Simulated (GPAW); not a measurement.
# HfS2 (P-3m1): ε∞ against the local-field cutoff

The size of the dielectric matrix of HfS2 (P-3m1) is raised step by step, on the same bands. x, y and z are the Cartesian axes of the input cell.

The structure is trigonal, space group P-3m1 (No. 164). Conventional cell: a = 3.640 Å, b = 3.640 Å, c = 6.056 Å, α = 90.00°, β = 90.00°, γ = 120.00°. Hf on site a has 6 S at 2.54 Å as nearest neighbours. Around S on site d lie 3 Hf at 2.54 Å.

Method: GPAW 26.7.0, PBE, RPA, k-mesh 12×12×6, Lorentzian half width 0.15 eV.

Launch of the response step: `OMP_NUM_THREADS=1 python df.py`. The series took 10.0 min in all, its band step included, on 1 thread of Arm Neoverse V1, on a shared host.

| cutoff (eV) | time of the step (s) | ε∞ along x |
| --- | --- | --- |
| 10 | 29 | 9.5327 |
| 20 | 30 | 8.6767 |
| 40 | 30 | 8.6151 |
| 60 | 31 | 8.5929 |
| 100 | 38 | 8.5033 |
| 150 | 67 | ? |

The number of plane waves grows as cutoff^(3/2); a common extrapolation takes the result as linear in its inverse.

Working, on the rows shown:

| x = cutoff^(−3/2) (eV^−3/2) | y = ε∞ |
| --- | --- |
| 0.0316228 | 9.5327 |
| 0.0111803 | 8.6767 |
| 0.00395285 | 8.6151 |
| 0.00215166 | 8.5929 |
| 0.001 | 8.5033 |

Means: x̄ = 0.0099815, ȳ = 8.7841. Σ(x − x̄)(y − ȳ) = 0.02111, Σ(x − x̄)² = 0.0006481. Slope = 0.02111 / 0.0006481 = 32.57; intercept = ȳ − slope · x̄ = 8.459. The line misses the rows shown by at most 0.15.

**Question.** Predict the last column of the withheld row from the fit.

**Answer.** At x = 0.00054433 the line gives y = 8.4768. The run gave 8.4909, so the extrapolation is off by 0.014, 1.4 % of the range in the table. The law describes these rows poorly: it misses even the rows shown by over a tenth of the range.

Refitted with all rows, the slope is 32.42 and the intercept 8.4627. The line reaches 8.463 at infinite cutoff, 0.3 % from the last run, while the last two runs differ by 0.15 %. ε∞ moves in steps as shells of reciprocal vectors enter, so the limit is good only to about the larger of these. Excitons are left out; PBE gaps are as a rule too small. The values come from a sum over the points of one k-mesh and carry its error, which grows as the direct gap shrinks. This version of GPAW has incomplete matrix elements in the optical limit, which can lower ε − 1 by up to a tenth where first-row anions or d states rule. Spin-orbit coupling is left out.
